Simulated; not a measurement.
# MgO under biaxial strain, [001] free

How do the gap, the valleys and the masses of MgO change in a film strained to its substrate, grown along [001]? The cell was relaxed beforehand at this level; its volume lies 3.4 % under that of the starting entry.

Program: an electronic-structure code. Level of theory: DFT r2SCAN, scalar-relativistic, plane waves, PAW; PAW set soft_1. Results are calculated unless marked as measured.

Report form: the programs' logs are mostly left out.

## 1. Starting point

The structure is hexagonal, space group P-6m2 (No. 187). The conventional cell has a = 2.904 Å, b = 2.904 Å, c = 2.651 Å, α = 90.00°, β = 90.00°, γ = 120.00°. Nearest to Mg lie 6 O at 2.14 Å. O has 6 Mg at 2.14 Å nearest. Farther neighbours and most contacts between anions are not listed.

## 2. Tighter thresholds

The runs that follow take small differences, which need a base closer to rest than an ordinary relaxation gives.

Input file input.yaml:

```yaml
crystal:
  lattice:
    - [2.9039012937, -2.853e-07, 0.0]
    - [-1.4519503998, 2.5148524331, 0.0]
    - [0.0, 0.0, 2.6506962628]
  atoms:
    - { symbol: Mg, position: [0.0, 0.0, 0.0] }
    - { symbol: O, position: [0.3333333333, 0.6666666667, 0.5] }
kpoints:
  mp_grid: { grid: [9, 9, 8] }
hamiltonian:
  xc: r2scan
  pseudopotentials: { kind: paw, paw: { folder: soft_1 } }
scf:
  occupations: { method: fixed }
output:
  forces: true
  stress: true
  eigenvalues: true
basis:
  ecutwfc: 600.0
relax:
  adjacent_minimum: "off"
  f_tol: 0.001
  max_steps: 60
  cell: { stress_tol: 0.01 }
```

The run is started by

```bash
$ dft run input.yaml --threads 4 --pin off --max-ram 9216MiB --backend cpu --events-out ev --progress --plain --runs-dir out
```

The job ended after 3.2 s (4 threads of Intel Xeon Platinum 8259CL at 2.50GHz (Skylake/Cascade Lake), shared host; peak memory 0.41 GiB; 11 s of CPU time).

Little changed from the start: no atom moved by 0.005 Å and no cell edge by 0.1 %.

A gap read on the k-mesh alone can miss the band edges.

This step gave:

```
free energy                         : -2497.5843 eV
pressure                            : -0.008797 GPa
energy per atom                     : -1248.7922 eV
volume per atom                     : 9.679 Å³/atom
VBM k                               : 0.3333, 0.3333, 0
CBM k                               : 0, 0, 0
gap on the ground-state mesh        : 4.070 eV
direct gap on the ground-state mesh : 4.486 eV
```

## 3. Cell, strain +0 %

A self-consistent run at this geometry gives its density, potential and energy.

The unstrained member of the series.

input.yaml, as its differences from that of step 2:

```diff
@@ -14,3 +14,3 @@
 scf:
-  occupations: { method: fixed }
+  occupations: { method: gaussian, width: 0.02 }
 output:
@@ -21,6 +21 @@
   ecutwfc: 600.0
-relax:
-  adjacent_minimum: "off"
-  f_tol: 0.001
-  max_steps: 60
-  cell: { stress_tol: 0.01 }
```

The job ended after 1.5 s (4 threads; peak memory 0.42 GiB).

The pressure is -0.01 GPa.

The run ends at a pressure of -0.01 GPa.

## 4. Band edges, strain +0 %

Central differences along 13 directions give the curvature at each extremum. Two step lengths are used, which the caption names.

input.yaml, the sections that differ from step 3:

```yaml
scf:
  occupations: { method: gaussian, width: 0.01 }
  n_extra_bands: 8
output:
  eigenvalues: true
  eigenstates:
    kpoints:
      - [0.0, 0.0, 0.0]
      - [0.003697362, -0.001848681, 0.0]
      - [0.0, 0.00320201, 0.0]
      - [0.0, 0.0, 0.003374971]
      - [0.002614429, 0.000956948, 0.0]
      - [0.00261443, -0.003571377, 0.0]
      - [0.00261443, -0.001307215, 0.002386465]
      - [0.00261443, -0.001307215, -0.002386465]
      [... 151 more points cut here ...]
checkpoint:
  read: start.run
  write: ck
  compress: false
  write_wavefunctions: false
  write_every: 100000
# crystal, kpoints, hamiltonian, basis: as in step 3
```

Elapsed: 2.9 s, on 4 threads; peak memory 0.41 GiB; 10 s of CPU time.

Principal masses from central differences at 0.008 and 0.03 1/Å; none where several bands meet, where no mass tensor could be fitted or where the gap at the point is too small for a parabola. Band extrema:

```tsv
band	point	k1	k2	k3	valleys in the zone	degeneracy	E - E_VBM (eV)	direct gap there (eV)	m1 (m_e)	m2 (m_e)	m3 (m_e)	DOS mass of one valley (m_e)	conductivity mass (m_e)	non-parabolicity (1/eV)
conduction	Γ	0	0	0	1	1	4.07	4.486	0.321	0.34	0.34	0.333	0.333	-
valence	K	0.3333	0.3333	0	2	1	0	9.489	0.461	12	12	4.05	1.29	-
valence	A	0	0	-0.5	1	2	-0.1034	9.646	-	-	-	-	-	-
```

The gap is 4.070 eV.

## 5. Cell, strain -0.5 %

The strain in the plane is imposed. The free axis is adjusted in a few runs until its stress vanishes, with the ions relaxed where symmetry leaves them free; the last run is shown.

The cell differs from the one that the last finished run ended in (a 2.904 → 2.889 Å, b 2.904 → 2.889 Å; other edges change by under 0.2 %).

input.yaml, the sections that differ from step 4:

```yaml
crystal:
  lattice:
    - [2.8893817872, -2.839e-07, 0.0]
    - [-1.4446906478, 2.5022781709, 0.0]
    - [0.0, 0.0, 2.6494495394]
  atoms:
    - { symbol: Mg, position: [0.0, 0.0, 0.0] }
    - { symbol: O, position: [0.3333333333, 0.6666666667, 0.5] }
scf:
  occupations: { method: gaussian, width: 0.02 }
output:
  forces: true
  stress: true
  eigenvalues: true
# kpoints, hamiltonian, basis: as in step 4
# checkpoint: removed
```

The job ended after 1.4 s (4 threads; peak memory 0.41 GiB; 4.4 s of CPU time).

With a free strain of -0.05 %, built into this cell, the stress on the free axis is gone.

## 6. Band edges, strain -0.5 %

input.yaml, the sections that differ from step 5:

```yaml
scf:
  occupations: { method: gaussian, width: 0.01 }
  n_extra_bands: 8
output:
  eigenvalues: true
  eigenstates:
    kpoints:
      - [0.0, 0.0, 0.0]
      - [0.003678875, -0.001839437, 0.0]
      - [0.0, 0.003186, 0.0]
      - [0.0, 0.0, 0.003373384]
      - [0.002601357, 0.000952163, 0.0]
      - [0.002601358, -0.00355352, 0.0]
      - [0.002601358, -0.001300679, 0.002385343]
      - [0.002601358, -0.001300679, -0.002385343]
      [... 151 more points cut here ...]
checkpoint:
  read: start.run
  write: ck
  compress: false
  write_wavefunctions: false
  write_every: 100000
# crystal, kpoints, hamiltonian, basis: as in step 5
```

Wall time 2.5 s (4 threads); peak memory 0.4 GiB.

Principal masses from central differences at 0.008 and 0.03 1/Å; none where several bands meet, where no mass tensor could be fitted or where the gap at the point is too small for a parabola. Band extrema:

```tsv
band	point	k1	k2	k3	valleys in the zone	degeneracy	E - E_VBM (eV)	direct gap there (eV)	m1 (m_e)	m2 (m_e)	m3 (m_e)	DOS mass of one valley (m_e)	conductivity mass (m_e)	non-parabolicity (1/eV)
conduction	Γ	0	0	0	1	1	4.18	4.607	0.32	0.345	0.346	0.337	0.337	-
valence	K	0.3333	0.3333	0	2	1	0	9.586	0.462	11.8	11.8	4.01	1.29	-
valence	A	0	0	0.5	1	2	-0.0567	9.762	-	-	-	-	-	-
```

The gap is 4.180 eV, +110 meV against the first member of the series.

## 7. Cell, strain +0.5 %

The cell differs from the one that the last finished run ended in (a 2.889 → 2.918 Å, b 2.889 → 2.918 Å; other edges change by under 0.2 %).

input.yaml, the sections that differ from step 6:

```yaml
crystal:
  lattice:
    - [2.9184208002, -2.867e-07, 0.0]
    - [-1.4592101518, 2.5274266952, 0.0]
    - [0.0, 0.0, 2.6519429862]
  atoms:
    - { symbol: Mg, position: [0.0, 0.0, 0.0] }
    - { symbol: O, position: [0.3333333333, 0.6666666667, 0.5] }
scf:
  occupations: { method: gaussian, width: 0.02 }
output:
  forces: true
  stress: true
  eigenvalues: true
# kpoints, hamiltonian, basis: as in step 6
# checkpoint: removed
```

Wall time 1.4 s (4 threads); peak memory 0.41 GiB.

With a free strain of +0.05 %, built into this cell, the stress on the free axis is gone.

## 8. Band edges, strain +0.5 %

input.yaml, the sections that differ from step 7:

```yaml
scf:
  occupations: { method: gaussian, width: 0.01 }
  n_extra_bands: 8
output:
  eigenvalues: true
  eigenstates:
    kpoints:
      - [0.0, 0.0, 0.0]
      - [0.003715849, -0.001857924, 0.0]
      - [0.0, 0.00321802, 0.0]
      - [0.0, 0.0, 0.003376559]
      - [0.002627502, 0.000961733, 0.0]
      - [0.002627502, -0.003589234, 0.0]
      - [0.002627502, -0.001313751, 0.002387588]
      - [0.002627502, -0.001313751, -0.002387588]
      [... 151 more points cut here ...]
checkpoint:
  read: start.run
  write: ck
  compress: false
  write_wavefunctions: false
  write_every: 100000
# crystal, kpoints, hamiltonian, basis: as in step 7
```

The job ended after 2.8 s (4 threads; peak memory 0.4 GiB; 10 s of CPU time).

Principal masses from central differences at 0.008 and 0.03 1/Å; none where several bands meet, where no mass tensor could be fitted or where the gap at the point is too small for a parabola. Band extrema:

```tsv
band	point	k1	k2	k3	valleys in the zone	degeneracy	E - E_VBM (eV)	direct gap there (eV)	m1 (m_e)	m2 (m_e)	m3 (m_e)	DOS mass of one valley (m_e)	conductivity mass (m_e)	non-parabolicity (1/eV)
conduction	Γ	0	0	0	1	1	3.961	4.365	0.321	0.335	0.335	0.33	0.33	-
valence	K	0.3333	0.3333	0	2	1	0	9.393	0.461	11.8	11.8	4	1.28	-
valence	A	0	0	0.5	1	2	-0.1489	9.531	-	-	-	-	-	-
```

The gap is 3.961 eV, -109 meV against the first member of the series.

## 9. Cell, strain -1 %

The cell differs from the one that the last finished run ended in (a 2.918 → 2.875 Å, b 2.918 → 2.875 Å; other edges change by under 0.2 %).

input.yaml, the sections that differ from step 8:

```yaml
crystal:
  lattice:
    - [2.8748622808, -2.824e-07, 0.0]
    - [-1.4374308958, 2.4897039087, 0.0]
    - [0.0, 0.0, 2.6483317847]
  atoms:
    - { symbol: Mg, position: [0.0, 0.0, 0.0] }
    - { symbol: O, position: [0.3333333333, 0.6666666667, 0.5] }
scf:
  occupations: { method: gaussian, width: 0.02 }
output:
  forces: true
  stress: true
  eigenvalues: true
# kpoints, hamiltonian, basis: as in step 8
# checkpoint: removed
```

Wall time 1.3 s (4 threads); peak memory 0.42 GiB.

With a free strain of -0.09 %, built into this cell, the stress on the free axis is gone.

## 10. Band edges, strain -1 %

input.yaml, the sections that differ from step 9:

```yaml
scf:
  occupations: { method: gaussian, width: 0.01 }
  n_extra_bands: 8
output:
  eigenvalues: true
  eigenstates:
    kpoints:
      - [0.0, 0.0, 0.0]
      - [0.003660388, -0.001830194, 0.0]
      - [0.0, 0.003169989, 0.0]
      - [0.0, 0.0, 0.003371961]
      - [0.002588285, 0.000947379, 0.0]
      - [0.002588286, -0.003535664, 0.0]
      - [0.002588285, -0.001294142, 0.002384336]
      - [0.002588285, -0.001294142, -0.002384336]
      [... 151 more points cut here ...]
checkpoint:
  read: start.run
  write: ck
  compress: false
  write_wavefunctions: false
  write_every: 100000
# crystal, kpoints, hamiltonian, basis: as in step 9
```

Run time: 2.4 s. Hardware: 4 threads; peak memory 0.4 GiB.

Principal masses from central differences at 0.008 and 0.03 1/Å; none where several bands meet, where no mass tensor could be fitted or where the gap at the point is too small for a parabola. Band extrema:

```tsv
band	point	k1	k2	k3	valleys in the zone	degeneracy	E - E_VBM (eV)	direct gap there (eV)	m1 (m_e)	m2 (m_e)	m3 (m_e)	DOS mass of one valley (m_e)	conductivity mass (m_e)	non-parabolicity (1/eV)
conduction	Γ	0	0	0	1	1	4.29	4.729	0.319	0.35	0.35	0.339	0.339	-
valence	K	0.3333	0.3333	0	2	1	0	9.684	0.463	11.5	11.5	3.94	1.29	-
valence	A	0	0	0.5	1	2	-0.0083	9.88	-	-	-	-	-	-
```

The gap is 4.290 eV, +220 meV against the first member of the series.

## 11. Cell, strain +1 %

The cell differs from the one that the last finished run ended in (a 2.875 → 2.933 Å, b 2.875 → 2.933 Å; other edges change by under 0.2 %).

input.yaml, the sections that differ from step 10:

```yaml
crystal:
  lattice:
    - [2.9329403067, -2.881e-07, 0.0]
    - [-1.4664699038, 2.5400009574, 0.0]
    - [0.0, 0.0, 2.6533320865]
  atoms:
    - { symbol: Mg, position: [0.0, 0.0, 0.0] }
    - { symbol: O, position: [0.3333333333, 0.6666666667, 0.5] }
scf:
  occupations: { method: gaussian, width: 0.02 }
output:
  forces: true
  stress: true
  eigenvalues: true
# kpoints, hamiltonian, basis: as in step 10
# checkpoint: removed
```

The job ended after 1.4 s (4 threads; peak memory 0.41 GiB; 4.5 s of CPU time).

With a free strain of +0.10 %, built into this cell, the stress on the free axis is gone.

## 12. Band edges, strain +1 %

input.yaml, the sections that differ from step 11:

```yaml
scf:
  occupations: { method: gaussian, width: 0.01 }
  n_extra_bands: 8
output:
  eigenvalues: true
  eigenstates:
    kpoints:
      - [0.0, 0.0, 0.0]
      - [0.003734336, -0.001867167, 0.0]
      - [0.0, 0.00323403, 0.0]
      - [0.0, 0.0, 0.003378327]
      - [0.002640574, 0.000966518, 0.0]
      - [0.002640574, -0.003607091, 0.0]
      - [0.002640574, -0.001320287, 0.002388838]
      - [0.002640574, -0.001320287, -0.002388838]
      [... 151 more points cut here ...]
checkpoint:
  read: start.run
  write: ck
  compress: false
  write_wavefunctions: false
  write_every: 100000
# crystal, kpoints, hamiltonian, basis: as in step 11
```

The job ended after 2.7 s (4 threads; peak memory 0.4 GiB).

Principal masses from central differences at 0.008 and 0.03 1/Å; none where several bands meet, where no mass tensor could be fitted or where the gap at the point is too small for a parabola. Band extrema:

```tsv
band	point	k1	k2	k3	valleys in the zone	degeneracy	E - E_VBM (eV)	direct gap there (eV)	m1 (m_e)	m2 (m_e)	m3 (m_e)	DOS mass of one valley (m_e)	conductivity mass (m_e)	non-parabolicity (1/eV)
conduction	Γ	0	0	0	1	1	3.852	4.246	0.321	0.33	0.33	0.327	0.327	-
valence	K	0.3333	0.3333	0	2	1	0	9.298	0.461	12.4	12.4	4.15	1.29	-
valence	A	0	0	0.5	1	2	-0.1926	9.418	-	-	-	-	-	-
```

The gap is 3.852 eV, -218 meV against the first member of the series.

## 13. Cell, strain -1.5 %

The cell differs from the one that the last finished run ended in (a 2.933 → 2.860 Å, b 2.933 → 2.860 Å, c 2.653 → 2.647 Å).

input.yaml, the sections that differ from step 12:

```yaml
crystal:
  lattice:
    - [2.8603427743, -2.81e-07, 0.0]
    - [-1.4301711438, 2.4771296466, 0.0]
    - [0.0, 0.0, 2.6473158418]
  atoms:
    - { symbol: Mg, position: [0.0, 0.0, 0.0] }
    - { symbol: O, position: [0.3333333333, 0.6666666667, 0.5] }
scf:
  occupations: { method: gaussian, width: 0.02 }
output:
  forces: true
  stress: true
  eigenvalues: true
# kpoints, hamiltonian, basis: as in step 12
# checkpoint: removed
```

Elapsed: 1.3 s, on 4 threads; peak memory 0.42 GiB.

With a free strain of -0.13 %, built into this cell, the stress on the free axis is gone.

## 14. Band edges, strain -1.5 %

input.yaml, the sections that differ from step 13:

```yaml
scf:
  occupations: { method: gaussian, width: 0.01 }
  n_extra_bands: 8
output:
  eigenvalues: true
  eigenstates:
    kpoints:
      - [0.0, 0.0, 0.0]
      - [0.003641902, -0.00182095, 0.0]
      - [0.0, 0.003153979, 0.0]
      - [0.0, 0.0, 0.003370667]
      - [0.002575213, 0.000942594, 0.0]
      - [0.002575214, -0.003517807, 0.0]
      - [0.002575213, -0.001287606, 0.002383422]
      - [0.002575213, -0.001287606, -0.002383422]
      [... 151 more points cut here ...]
checkpoint:
  read: start.run
  write: ck
  compress: false
  write_wavefunctions: false
  write_every: 100000
# crystal, kpoints, hamiltonian, basis: as in step 13
```

The job ended after 2.3 s (4 threads; peak memory 0.37 GiB).

Principal masses from central differences at 0.008 and 0.03 1/Å; none where several bands meet, where no mass tensor could be fitted or where the gap at the point is too small for a parabola. Band extrema:

```tsv
band	point	k1	k2	k3	valleys in the zone	degeneracy	E - E_VBM (eV)	direct gap there (eV)	m1 (m_e)	m2 (m_e)	m3 (m_e)	DOS mass of one valley (m_e)	conductivity mass (m_e)	non-parabolicity (1/eV)
conduction	Γ	0	0	0	1	1	4.359	4.852	0.318	0.357	0.357	0.343	0.343	-
valence	K	0.3333	0.3333	0	2	1	-0.0417	9.783	0.464	11.3	11.3	3.89	1.29	-
valence	A	0	0	0.5	1	2	0	9.999	-	-	-	-	-	-
```

The gap is 4.359 eV, +289 meV against the first member of the series.

## 15. Cell, strain +1.5 %

The cell differs from the one that the last finished run ended in (a 2.860 → 2.947 Å, b 2.860 → 2.947 Å, c 2.647 → 2.655 Å).

input.yaml, the sections that differ from step 14:

```yaml
crystal:
  lattice:
    - [2.9474598131, -2.896e-07, 0.0]
    - [-1.4737296558, 2.5525752196, 0.0]
    - [0.0, 0.0, 2.6547645933]
  atoms:
    - { symbol: Mg, position: [0.0, 0.0, 0.0] }
    - { symbol: O, position: [0.3333333333, 0.6666666667, 0.5] }
scf:
  occupations: { method: gaussian, width: 0.02 }
output:
  forces: true
  stress: true
  eigenvalues: true
# kpoints, hamiltonian, basis: as in step 14
# checkpoint: removed
```

The job ended after 1.4 s (4 threads; peak memory 0.42 GiB; 4.5 s of CPU time).

With a free strain of +0.15 %, built into this cell, the stress on the free axis is gone.

## 16. Band edges, strain +1.5 %

input.yaml, the sections that differ from step 15:

```yaml
scf:
  occupations: { method: gaussian, width: 0.01 }
  n_extra_bands: 8
output:
  eigenvalues: true
  eigenstates:
    kpoints:
      - [0.0, 0.0, 0.0]
      - [0.003752822, -0.001876411, 0.0]
      - [0.0, 0.00325004, 0.0]
      - [0.0, 0.0, 0.003380151]
      - [0.002653646, 0.000971302, 0.0]
      - [0.002653646, -0.003624948, 0.0]
      - [0.002653646, -0.001326823, 0.002390128]
      - [0.002653646, -0.001326823, -0.002390128]
      [... 151 more points cut here ...]
checkpoint:
  read: start.run
  write: ck
  compress: false
  write_wavefunctions: false
  write_every: 100000
# crystal, kpoints, hamiltonian, basis: as in step 15
```

It took 2.7 s on 4 threads; peak memory 0.4 GiB.

Principal masses from central differences at 0.008 and 0.03 1/Å; none where several bands meet, where no mass tensor could be fitted or where the gap at the point is too small for a parabola. Band extrema:

```tsv
band	point	k1	k2	k3	valleys in the zone	degeneracy	E - E_VBM (eV)	direct gap there (eV)	m1 (m_e)	m2 (m_e)	m3 (m_e)	DOS mass of one valley (m_e)	conductivity mass (m_e)	non-parabolicity (1/eV)
conduction	Γ	0	0	0	1	1	3.743	4.127	0.321	0.326	0.326	0.324	0.324	-
valence	K	0.3333	0.3333	0	2	1	0	9.204	0.46	12.5	12.5	4.15	1.29	-
valence	A	0	0	0.5	1	2	-0.2351	9.306	-	-	-	-	-	-
```

The gap is 3.743 eV, -327 meV against the first member of the series.

(Part 1 of 2 ends here.)

[Launcher and loader lines and one remark on files are left out of these logs.]

[Logs are printed without paths, hosts, clocks, repeated set-up lines and the standing remarks that a program may print on its own settings, such as how far it seeks lower states.]

[Hosts, paths, dates, database ids (printed as entryN), source tags and the programs' standing remarks are cut or masked in the printed files.]
